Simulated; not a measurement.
# The PbSe/SnTe superlattice along [001]: levels across the interface

Wanted: how the levels line up in the PbSe/SnTe superlattice along [001]. Spin–orbit coupling is left out of the bands throughout.

Calculated with an electronic-structure code; DFT, LDA, plane-wave PAW, default files, scalar-relativistic.

**1. The structure**

The cell holds 16 atoms: 4 Pb, 4 Se, 4 Sn and 4 Te. Cell: a = 4.456 Å, b = 4.456 Å, c = 24.630 Å, α = 90.0°, β = 90.0°, γ = 90.0°. It derives from PbSe and SnTe. How the cell was made: superlattice; lower half PbSe; upper half SnTe; 4 atomic planes a side; in-plane lattice 6.3017 Å as the cubic edge. The structure's axis is c.

Structure file:

```cif
data_structure
_symmetry_space_group_name_H-M 'P 1'
_symmetry_Int_Tables_number 1
_cell_length_a 4.4560
_cell_length_b 4.4560
_cell_length_c 24.6295
_cell_angle_alpha 90.000
_cell_angle_beta 90.000
_cell_angle_gamma 90.000
_cell_volume 489.04
loop_
_atom_site_label
_atom_site_type_symbol
_atom_site_fract_x
_atom_site_fract_y
_atom_site_fract_z
_atom_site_occupancy
Pb1 Pb 0.00000 0.00000 0.00000 1
Se2 Se 0.50000 0.50000 0.00000 1
Pb3 Pb 0.50000 0.50000 0.12207 1
Se4 Se 0.00000 0.00000 0.12207 1
Pb5 Pb 0.00000 0.00000 0.24414 1
Se6 Se 0.50000 0.50000 0.24414 1
Pb7 Pb 0.50000 0.50000 0.36621 1
Se8 Se 0.00000 0.00000 0.36621 1
Sn9 Sn 0.00000 0.00000 0.48828 1
Te10 Te 0.50000 0.50000 0.48828 1
Sn11 Sn 0.50000 0.50000 0.61621 1
Te12 Te 0.00000 0.00000 0.61621 1
Sn13 Sn 0.00000 0.00000 0.74414 1
Te14 Te 0.50000 0.50000 0.74414 1
Sn15 Sn 0.50000 0.50000 0.87207 1
Te16 Te 0.00000 0.00000 0.87207 1
```

**2. Relaxing the atoms**

Atoms near a foreign or missing neighbour move off the ideal sites, so they are relaxed first.

The input, input.yaml:

```yaml
crystal:
  lattice:
    - [4.455974803, 0.0, 0.0]
    - [0.0, 4.455974803, 0.0]
    - [0.0, 0.0, 24.62952]
  atoms:
    - { symbol: Pb, position: [0.0, 0.0, 0.0] }
    - { symbol: Se, position: [0.5, 0.5, 0.0] }
    - { symbol: Pb, position: [0.5, 0.5, 0.1220701824] }
    - { symbol: Se, position: [0.0, 0.0, 0.1220701824] }
    - { symbol: Pb, position: [0.0, 0.0, 0.2441403649] }
    - { symbol: Se, position: [0.5, 0.5, 0.2441403649] }
    - { symbol: Pb, position: [0.5, 0.5, 0.3662105473] }
    - { symbol: Se, position: [0.0, 0.0, 0.3662105473] }
    - { symbol: Sn, position: [0.0, 0.0, 0.4882807298] }
    - { symbol: Te, position: [0.5, 0.5, 0.4882807298] }
    - { symbol: Sn, position: [0.5, 0.5, 0.6162105473] }
    - { symbol: Te, position: [0.0, 0.0, 0.6162105473] }
    - { symbol: Sn, position: [0.0, 0.0, 0.7441403649] }
    - { symbol: Te, position: [0.5, 0.5, 0.7441403649] }
    - { symbol: Sn, position: [0.5, 0.5, 0.8720701824] }
    - { symbol: Te, position: [0.0, 0.0, 0.8720701824] }
kpoints:
  mp_grid: { grid: [6, 6, 1] }
scf:
  occupations: { method: fermi_dirac, width: 0.02 }
  n_extra_bands: 16
hamiltonian:
  xc: lda
  pseudopotentials: { kind: paw }
output:
  forces: true
relax:
  f_tol: 0.03
  max_steps: 40
  cell: { fix: [a, b, angles] }
```

Command:

```sh
$ dft run input.yaml --threads 4 --pin off --max-ram 10240MiB --backend cpu --events-out ev --progress --plain --runs-dir out
```

Numbers of over 12 decimals in the logs are rounded to 6 here.

Output:

```text
scf.n_extra_bands = 16 over 120 filled bands (N_el = 240.0): the run solves 136 bands
Engine: dft, x86_64-unknown-linux-gnu
Pseudopotentials: kind: paw
Pseudopotential: Pb, paw, valence charge 14, recommended cutoff 420 eV (normal), Pb.paw
Pseudopotential: Se, paw, valence charge 16, recommended cutoff 420 eV (normal), Se.paw
Pseudopotential: Sn, paw, valence charge 14, recommended cutoff 420 eV (normal), Sn.paw
Pseudopotential: Te, paw, valence charge 16, recommended cutoff 420 eV (normal), Te.paw
Functional definition: SPW92
  exchange = slater_x
  correlation = pw_c
Crystal: 16 atoms, lattice volume = 489.037 Å³
Basis set: ecut = 420 eV, 9627 PW (Γ)
Bands: 136, of which v1, the nominal top of the filled ones, is band 120 counted from 1 (119 counted from 0)
Symmetry: 8 space group operations
Space group: P4mm (ITA 99), of the structure as read, at distance tolerance 7.9e-5 Å
k-points: 10 of 36
Non-local potential: Pb, projectors of the file, l = 0: 2, l = 1: 2, l = 2: 2, l = 3: 2
Non-local potential: Se, projectors of the file, l = 0: 2, l = 1: 2, l = 2: 3, l = 3: 1
Non-local potential: Sn, projectors of the file, l = 0: 2, l = 1: 2, l = 2: 2, l = 3: 2
Non-local potential: Te, projectors of the file, l = 0: 2, l = 1: 2, l = 2: 2, l = 3: 2
PAW form: soft (Blöchl's): semilocal exchange-correlation on the pseudo side does not see the compensation charge
PAW frozen core: Pb, regenerated for the run's functional, and the local potential with it (the file was generated under x = pbe(κ = 0.804, μ = 0.219515), c = pbe(β = 0.066725))
PAW frozen core: Se, regenerated for the run's functional, and the local potential with it (the file was generated under x = pbe(κ = 0.804, μ = 0.219515), c = pbe(β = 0.066725))
PAW frozen core: Sn, regenerated for the run's functional, and the local potential with it (the file was generated under x = pbe(κ = 0.804, μ = 0.219515), c = pbe(β = 0.066725))
PAW frozen core: Te, regenerated for the run's functional, and the local potential with it (the file was generated under x = pbe(κ = 0.804, μ = 0.219515), c = pbe(β = 0.066725))
PAW one-centre angular grid: Pb, 590 points (default); XC on 64 Gauss nodes
PAW one-centre angular grid: Se, 590 points (default); XC on 64 Gauss nodes
PAW one-centre angular grid: Sn, 590 points (default); XC on 64 Gauss nodes
PAW one-centre angular grid: Te, 590 points (default); XC on 64 Gauss nodes
Initial density: superposition of atomic densities (neutral atoms: chi_scale 0, normalization atom), corrected by the library's trained network
Initial wavefunctions: pseudopotential atomic-orbital guess
Functional: x = slater, c = lda
SCF iter   1: F=—  HF=-118775.215259 eV  |F-HF|=—  |Δ(HF+E_count)|=         —  Δρ=4.74e-3  dr2=8.02e-2  ethr=1.77e-3  ⟨swp⟩=6.9  Hψ=5453  notcnv=0  defer=5
preconditioner: auto → LDOS  [insulator: Δε(μ)=0.044 eV  Ē_g=11.516 eV  σ=0.020 eV  W_gap=0.50  n_scr=122 (ndim 8)  ℏωp=18.4 eV  f_vac=0.017  D(μ)=3.07/eV (n_scr^D=8)  ε∞_Penn≈3.6  β→1.0]
SCF iter   2: F=—  HF=-118775.185687 eV  |F-HF|=—  |Δ(HF+E_count)|=   2.96e-2  Δρ=1.86e-3  dr2=2.02e-2  ethr=3.34e-5  ⟨swp⟩=3.3  Hψ=3005  notcnv=0  defer=86
SCF iter   3: F=—  HF=-118775.176927 eV  |F-HF|=—  |Δ(HF+E_count)|=   8.76e-3  Δρ=4.85e-4  dr2=1.69e-3  ethr=8.40e-6  ⟨swp⟩=2.4  Hψ=2552  notcnv=0  defer=86
SCF iter   4: F=—  HF=-118775.176276 eV  |F-HF|=—  |Δ(HF+E_count)|=   6.51e-4  Δρ=1.22e-4  dr2=1.09e-4  ethr=7.02e-7  ⟨swp⟩=2.0  Hψ=2476  notcnv=0  defer=86
SCF iter   5: F=—  HF=-118775.176254 eV  |F-HF|=—  |Δ(HF+E_count)|=   2.24e-5  Δρ=1.84e-5  dr2=5.78e-6  ethr=4.53e-8  ⟨swp⟩=2.2  Hψ=2209  notcnv=0  defer=86
SCF iter   6: F=—  HF=-118775.176182 eV  |F-HF|=—  |Δ(HF+E_count)|=   7.22e-5  Δρ=9.13e-6  dr2=1.70e-6  ethr=2.41e-9  ⟨swp⟩=2.0  Hψ=2277  notcnv=0  defer=86
SCF iter   7: F=—  HF=-118775.176181 eV  |F-HF|=—  |Δ(HF+E_count)|=   2.55e-7  Δρ=1.97e-6  dr2=2.07e-7  ethr=7.09e-10  ⟨swp⟩=2.0  Hψ=2186  notcnv=0  defer=86
SCF iter   8: F=-118775.176181 eV  HF=-118775.176181 eV  |F-HF|=1.36e-8  |Δ(HF+E_count)|=   1.77e-8  Δρ=8.53e-7  dr2=1.50e-8  ethr=4.17e-11  ⟨swp⟩=4.3  Hψ=4410  notcnv=0
SCF 1 converged in 8 iterations: F = -118775.176181 eV  dr2 = 1.50e-8
  greatest PAW one-centre occupation: 1.000 electrons in one spin orbital (limit 2), on the Se atom at site 5 (counted from 0), in its partial waves of l = 2
relax step   1: F+E_penalty+E_count = -118775.17618133 eV  Δ(F+E_penalty+E_count) = +0.000e0 eV  max|allowed force component| = 6.019e-1 eV/Å  Δτ_max = 0.0000 Å  P = -2.501 GPa  Ω = 489.037 Å³  fix = [a, b, alpha, beta, gamma]  reactions: a -3.614, b -3.614 GPa  (8 SCF iters, dr2 threshold 1.00e-7 eV, accepted)
Crystal: 16 atoms, lattice volume = 487.148 Å³
Basis set: ecut = 420 eV, 9577 PW (Γ)
Initial density: handed on by an earlier stage of this run
Initial wavefunctions: those handed on with the density
iter 1 solved again at ethr=3.12e-4 eV; its pass at ethr=3.10e-3 eV (dr2=7.50e-1 eV) is discarded
SCF iter   1: F=—  HF=-118775.331591 eV  |F-HF|=—  |Δ(HF+E_count)|=         —  Δρ=4.36e-3  dr2=7.50e-1  ethr=3.12e-4  ⟨swp⟩=3.4  Hψ=5904  notcnv=0
preconditioner: auto → LDOS  [insulator: Δε(μ)=0.075 eV  Ē_g=11.522 eV  σ=0.020 eV  W_gap=0.73  n_scr=122 (ndim 8)  ℏωp=18.4 eV  f_vac=0.014  D(μ)=1.81/eV (n_scr^D=6)  ε∞_Penn≈3.6  β→1.0]
SCF iter   2: F=—  HF=-118775.319646 eV  |F-HF|=—  |Δ(HF+E_count)|=   1.19e-2  Δρ=3.49e-3  dr2=5.12e-1  ethr=3.12e-4  ⟨swp⟩=4.0  Hψ=3397  notcnv=0  defer=48
preconditioner: auto → Resta (q_TF=auto, 2.425 Å⁻¹)  ε∞=3.5  [insulator: Δε(μ)=0.247 eV  Ē_g=11.593 eV  σ=0.020 eV  W_gap=1.00  n_scr=122 (ndim 8)  ℏωp=18.4 eV  f_vac=0.013  D(μ)=0.04/eV (n_scr^D=0)  ε∞_Penn≈3.5  β→0.5]
SCF iter   3: F=—  HF=-118775.266793 eV  |F-HF|=—  |Δ(HF+E_count)|=   5.29e-2  Δρ=6.98e-4  dr2=3.38e-3  ethr=2.14e-4  ⟨swp⟩=2.7  Hψ=1559  notcnv=0  defer=82
SCF iter   4: F=—  HF=-118775.267184 eV  |F-HF|=—  |Δ(HF+E_count)|=   3.91e-4  Δρ=2.35e-4  dr2=3.83e-3  ethr=1.41e-6  ⟨swp⟩=2.0  Hψ=2622  notcnv=0  defer=90
SCF iter   5: F=—  HF=-118775.266938 eV  |F-HF|=—  |Δ(HF+E_count)|=   2.46e-4  Δρ=9.48e-5  dr2=1.74e-4  ethr=1.41e-6  ⟨swp⟩=2.0  Hψ=1435  notcnv=0  defer=90
SCF iter   6: F=—  HF=-118775.266896 eV  |F-HF|=—  |Δ(HF+E_count)|=   4.13e-5  Δρ=5.81e-5  dr2=9.10e-4  ethr=7.26e-8  ⟨swp⟩=2.0  Hψ=2503  notcnv=0  defer=96
SCF iter   7: F=—  HF=-118775.266853 eV  |F-HF|=—  |Δ(HF+E_count)|=   4.35e-5  Δρ=3.08e-5  dr2=8.36e-5  ethr=7.26e-8  ⟨swp⟩=2.0  Hψ=1472  notcnv=0  defer=96
[...]
SCF 3 converged in 7 iterations: F = -118775.294236 eV  dr2 = 2.33e-7
relax step   3: F+E_penalty+E_count = -118775.29423572 eV  Δ(F+E_penalty+E_count) = -2.739e-2 eV  max|allowed force component| = 8.365e-2 eV/Å  Δτ_max = 0.0668 Å  P = -2.488 GPa  Ω = 487.009 Å³  energy of the carried Pulay correction = +3.396e-4 eV  fix = [a, b, alpha, beta, gamma]  reactions: a -3.704, b -3.704 GPa  (7 SCF iters, dr2 threshold 1.60e-6 eV, accepted)
[...]
relax step   4: F+E_penalty+E_count = -118775.29874626 eV  Δ(F+E_penalty+E_count) = -4.511e-3 eV  max|allowed force component| = 3.965e-2 eV/Å  Δτ_max = 0.0379 Å  P = -2.454 GPa  Ω = 486.860 Å³  energy of the carried Pulay correction = +3.646e-4 eV  fix = [a, b, alpha, beta, gamma]  reactions: a -3.696, b -3.696 GPa  (8 SCF iters, dr2 threshold 4.37e-7 eV, accepted)
[...]
relax step   5: F+E_penalty+E_count = -118775.29926796 eV  Δ(F+E_penalty+E_count) = -5.217e-4 eV  max|allowed force component| = 4.121e-2 eV/Å  Δτ_max = 0.0242 Å  P = -2.483 GPa  Ω = 487.225 Å³  energy of the carried Pulay correction = +3.033e-4 eV  fix = [a, b, alpha, beta, gamma]  reactions: a -3.694, b -3.694 GPa  (9 SCF iters, dr2 threshold 9.82e-8 eV, accepted)
[...]
relax step   6: F+E_penalty+E_count = -118775.29992573 eV  Δ(F+E_penalty+E_count) = -6.578e-4 eV  max|allowed force component| = 8.037e-3 eV/Å  Δτ_max = 0.0112 Å  P = -2.459 GPa  Ω = 486.970 Å³  energy of the carried Pulay correction = +3.461e-4 eV  fix = [a, b, alpha, beta, gamma]  reactions: a -3.691, b -3.691 GPa  (7 SCF iters, dr2 threshold 1.06e-7 eV, accepted)
Initial wavefunctions: pseudopotential atomic-orbital guess (no wavefunctions were taken with the density)
iter 1 solved again at ethr=1.87e-7 eV; its pass at ethr=3.10e-3 eV (dr2=4.48e-4 eV) is discarded
SCF iter   1: F=—  HF=-118775.299480 eV  |F-HF|=—  |Δ(HF+E_count)|=         —  Δρ=6.27e-6  dr2=7.82e-8  ethr=1.87e-7  ⟨swp⟩=4.1  Hψ=9177  notcnv=0
eigensolver tolerance schedule: the retry pair's looser diagonalisation over-reported the residual by 5734.72 of it (diagonalisation noise at 0.53 of the residual, at the tolerance the schedule requests for it); recorded, not acted on — ethr = c·dr2/N_el stays at c = 1.0e-1
preconditioner: auto → Resta (q_TF=auto, 2.425 Å⁻¹)  ε∞=3.5  [insulator: Δε(μ)=0.243 eV  Ē_g=11.575 eV  σ=0.020 eV  W_gap=1.00  n_scr=122 (ndim 8)  ℏωp=18.4 eV  f_vac=0.013  D(μ)=0.05/eV (n_scr^D=0)  ε∞_Penn≈3.5]
SCF iter   2: F=—  HF=-118775.299542 eV  |F-HF|=—  |Δ(HF+E_count)|=   6.18e-5  Δρ=3.68e-6  dr2=4.70e-8  ethr=3.26e-11  ⟨swp⟩=3.6  Hψ=3624  notcnv=0
SCF iter   3: F=—  HF=-118775.299542 eV  |F-HF|=—  |Δ(HF+E_count)|=   7.51e-9  Δρ=1.51e-6  dr2=1.35e-7  ethr=1.96e-11  ⟨swp⟩=3.0  Hψ=2552  notcnv=0
SCF iter   4: F=—  HF=-118775.299542 eV  |F-HF|=—  |Δ(HF+E_count)|=   4.09e-9  Δρ=7.33e-7  dr2=2.73e-8  ethr=1.96e-11  ⟨swp⟩=1.9  Hψ=1501  notcnv=0
SCF iter   5: F=—  HF=-118775.299542 eV  |F-HF|=—  |Δ(HF+E_count)|=   1.86e-9  Δρ=3.88e-7  dr2=2.30e-9  ethr=1.14e-11  ⟨swp⟩=1.6  Hψ=1409  notcnv=0
SCF iter   6: F=—  HF=-118775.299542 eV  |F-HF|=—  |Δ(HF+E_count)|=  7.28e-11  Δρ=2.11e-7  dr2=3.79e-9  ethr=1.00e-12  ⟨swp⟩=1.9  Hψ=1482  notcnv=0
SCF iter   7: F=—  HF=-118775.299542 eV  |F-HF|=—  |Δ(HF+E_count)|=  1.75e-10  Δρ=8.63e-8  dr2=2.27e-10  ethr=1.00e-12  ⟨swp⟩=2.0  Hψ=1454  notcnv=0
SCF iter   8: F=-118775.299542 eV  HF=-118775.299542 eV  |F-HF|=0.00e0  |Δ(HF+E_count)|=  1.46e-11  Δρ=4.33e-8  dr2=9.62e-12  ethr=1.00e-12  ⟨swp⟩=4.0  Hψ=4108  notcnv=0
SCF 7 converged in 8 iterations: F = -118775.299542 eV  dr2 = 9.62e-12
relax step   7: F+E_penalty+E_count = -118775.29954220 eV  Δ(F+E_penalty+E_count) = +3.835e-4 eV  max|allowed force component| = 8.010e-3 eV/Å  Δτ_max = 0.0000 Å  P = -2.459 GPa  Ω = 486.970 Å³  fix = [a, b, alpha, beta, gamma]  reactions: a -3.691, b -3.691 GPa  stress off target by 3.51e-3 GPa on what of the cell is left free  SCF on the basis re-selected at this cell (its energy is not comparable with the rows above)  (8 SCF iters)
basis re-selected at this cell: Δ(F+E_penalty+E_count) = +3.835e-4 eV, ΔP = -0.000 GPa vs the last step (what re-selecting the basis moved, of the pressure what is left beyond the Pulay correction that the steps carried, after the strain that the cell walked since its last selection, with what the two solves' SCF thresholds leave and, on support functions, any second-order correction that the steps lacked; it is no m [...]
SCF converged after 8 iterations
Free energy (F): -118775.299542 eV
Harris-Foulkes:  -118775.299542 eV  (|F-HF|=0.00e0)
Internal energy: -118775.299410 eV  (E = F + TS)
E sigma→0 (E₀):  -118775.299476 eV
Entropy (-TS):   -0.000132 eV (-0.008 meV/atom)
Fermi energy:    8.862290 eV
--- Per-component energies (eV) ---
  E_band       = -3240.902454
  E_kinetic    = 3097.699136
  E_local      = -23187.998498  (includes V_loc(G=0)·N_el)
  E_nonlocal   = -2273.116939
  E_hartree    = 12139.143041
  E_xc         = -3305.905665
  E_vxc        = -1744.728447  (∫ρ·V_xc dr)
  E_paw        = -81718.220301  (= ΣΔE_a)
  E_vpaw       = -3411.040694  (= ΣTr[D̂ρ^β])
  E_aug_tail   = -0.002873  (compensation charges beyond the density's cutoff)
  E_ewald      = -23539.870144
  E_core_change = 12.972832  (= ΣΔE_core)
  E_smearing   = -0.000132  (= −TS)
  E_closure    = -0.000000  (closes the sum)
  Σ components = -118775.299542   (vs F -118775.299542, Δ=0.00e0)
--- Forces (eV/Å), atoms counted from 1 ---
  atom   1  Pb     0.00000000     0.00000000     0.00556510
  atom   2  Se    -0.00000000    -0.00000000    -0.00259838
  atom   3  Pb     0.00000000     0.00000000     0.00227798
  atom   4  Se    -0.00000000    -0.00000000    -0.00045778
  atom   5  Pb     0.00000000     0.00000000     0.00359027
  atom   6  Se    -0.00000000    -0.00000000    -0.00373340
  atom   7  Pb     0.00000000     0.00000000     0.00024500
  atom   8  Se    -0.00000000    -0.00000000    -0.00372367
  atom   9  Sn     0.00000000     0.00000000     0.00388572
  atom  10  Te     0.00000000     0.00000000     0.00110236
  atom  11  Sn     0.00000000     0.00000000     0.00450234
  atom  12  Te     0.00000000     0.00000000     0.00311309
  atom  13  Sn    -0.00000000    -0.00000000    -0.00056042
  atom  14  Te    -0.00000000    -0.00000000    -0.00688423
  atom  15  Sn     0.00000000     0.00000000     0.00168773
  atom  16  Te    -0.00000000    -0.00000000    -0.00800966
  max |Σ_I F_I| component: 2.05e-6 eV/Å
--- Stress (GPa, compression-positive) ---
       -3.690633      -0.000000       0.000000
       -0.000000      -3.690633       0.000000
        0.000000       0.000000       0.003514
  P = ⅓ Tr σ = -2.4593 GPa (-24.593 kbar)
--- Relaxed structure (6 steps of the walk, 6 accepted, 1 SCFs on fresh bases) ---
  F+E_penalty+E_count = -118775.29954220 eV   max|allowed force component| = 8.010e-3 eV/Å   (the final SCF, on the basis selected at the relaxed cell)
  cell:  # Å, volume = 486.9700 Å³
    - [4.455974803, 0.0, 0]
    - [0.0, 4.455974803, 0.0]
    - [0, 0.0, 24.525439]
  atoms:
    - { symbol: Pb, position: [0, 0.0, -0.00011363] }
    - { symbol: Se, position: [0.5, 0.5, -0.0045248] }
    - { symbol: Pb, position: [0.5, 0.5, 0.120345] }
    - { symbol: Se, position: [0, 0.0, 0.121848] }
    - { symbol: Pb, position: [0, 0.0, 0.242646] }
    - { symbol: Se, position: [0.5, 0.5, 0.241627] }
    - { symbol: Pb, position: [0.5, 0.5, 0.363206] }
    - { symbol: Se, position: [0, 0.0, 0.368070] }
    - { symbol: Sn, position: [0, 0.0, 0.485677] }
    - { symbol: Te, position: [0.5, 0.5, 0.492168] }
    - { symbol: Sn, position: [0.5, 0.5, 0.619769] }
    - { symbol: Te, position: [0, 0.0, 0.617194] }
    - { symbol: Sn, position: [0, 0.0, 0.743320] }
    - { symbol: Te, position: [0.5, 0.5, 0.746338] }
    - { symbol: Sn, position: [0.5, 0.5, 0.877326] }
    - { symbol: Te, position: [0, 0.0, 0.871350] }
```

Elapsed: 81 s, on 4 threads of Intel Xeon Platinum 8488C (Sapphire Rapids), shared host; peak memory 1.8 GiB; 5.1 min of CPU time.

Step by step:

| step | energy less that of the first step (eV) | largest force component (eV/Å) | pressure (GPa) | volume (Å³) |
| --- | --- | --- | --- | --- |
| 1 | 0.0000 | 0.6019 | -2.50 | 489.04 |
| 2 | -0.0907 | 0.2219 | -2.51 | 487.15 |
| 3 | -0.1181 | 0.0837 | -2.49 | 487.01 |
| 4 | -0.1226 | 0.0396 | -2.45 | 486.86 |
| 5 | -0.1231 | 0.0412 | -2.48 | 487.22 |
| 6 | -0.1237 | 0.0080 | -2.46 | 486.97 |
| 7* | -0.1234 | 0.0080 | -2.46 | 486.97 |

Relaxation steps marked * repeat the geometry before them on a plane-wave basis chosen anew for their cell, so energy and pressure can jump there.

The run keeps the 8 symmetry operations that it works with, so distortions that break them were not tested.

| cell as run | before | after | change |
| --- | --- | --- | --- |
| a (Å) | 4.456 | 4.456 | +0.0 % |
| b (Å) | 4.456 | 4.456 | +0.0 % |
| c (Å) | 24.630 | 24.525 | -0.4 % |
| volume (Å³/atom) | 30.56 | 30.44 | -0.4 % |

The atoms that moved most (Å, as changes of fractional coordinates times the final cell):

| atom | dx | dy | dz | length |
| --- | --- | --- | --- | --- |
| Sn15 | 0.000 | 0.000 | 0.129 | 0.129 |
| Se2 | 0.000 | 0.000 | -0.111 | 0.111 |
| Te10 | 0.000 | 0.000 | 0.095 | 0.095 |
| Sn11 | 0.000 | 0.000 | 0.087 | 0.087 |
| Pb7 | 0.000 | 0.000 | -0.074 | 0.074 |
| Sn9 | 0.000 | 0.000 | -0.064 | 0.064 |
| Se6 | 0.000 | 0.000 | -0.062 | 0.062 |
| Te14 | 0.000 | 0.000 | 0.054 | 0.054 |

This step gave:

```
free energy             : -118775.2995 eV
energy at zero smearing : -118775.2995 eV
Fermi energy            : 8.862 eV
symmetry operations     : 8
pressure                : -2.459 GPa
```

The relaxation ends with a largest force component of 0.0080 eV/Å.

(Part 1 of 3 ends here.)

[Logs are printed without paths, hosts, clocks, repeated set-up lines and the standing remarks that a program may print on its own settings, such as how far it seeks lower states.]

[Hosts, paths, dates, database ids (printed as entryN), source tags and the programs' standing remarks are cut or masked in the printed files.]

[Maps of the electrostatic potential energy from the program leave out the sawtooth potential of an applied field or a dipole correction, so their vacuum need not be flat; work functions include it.]
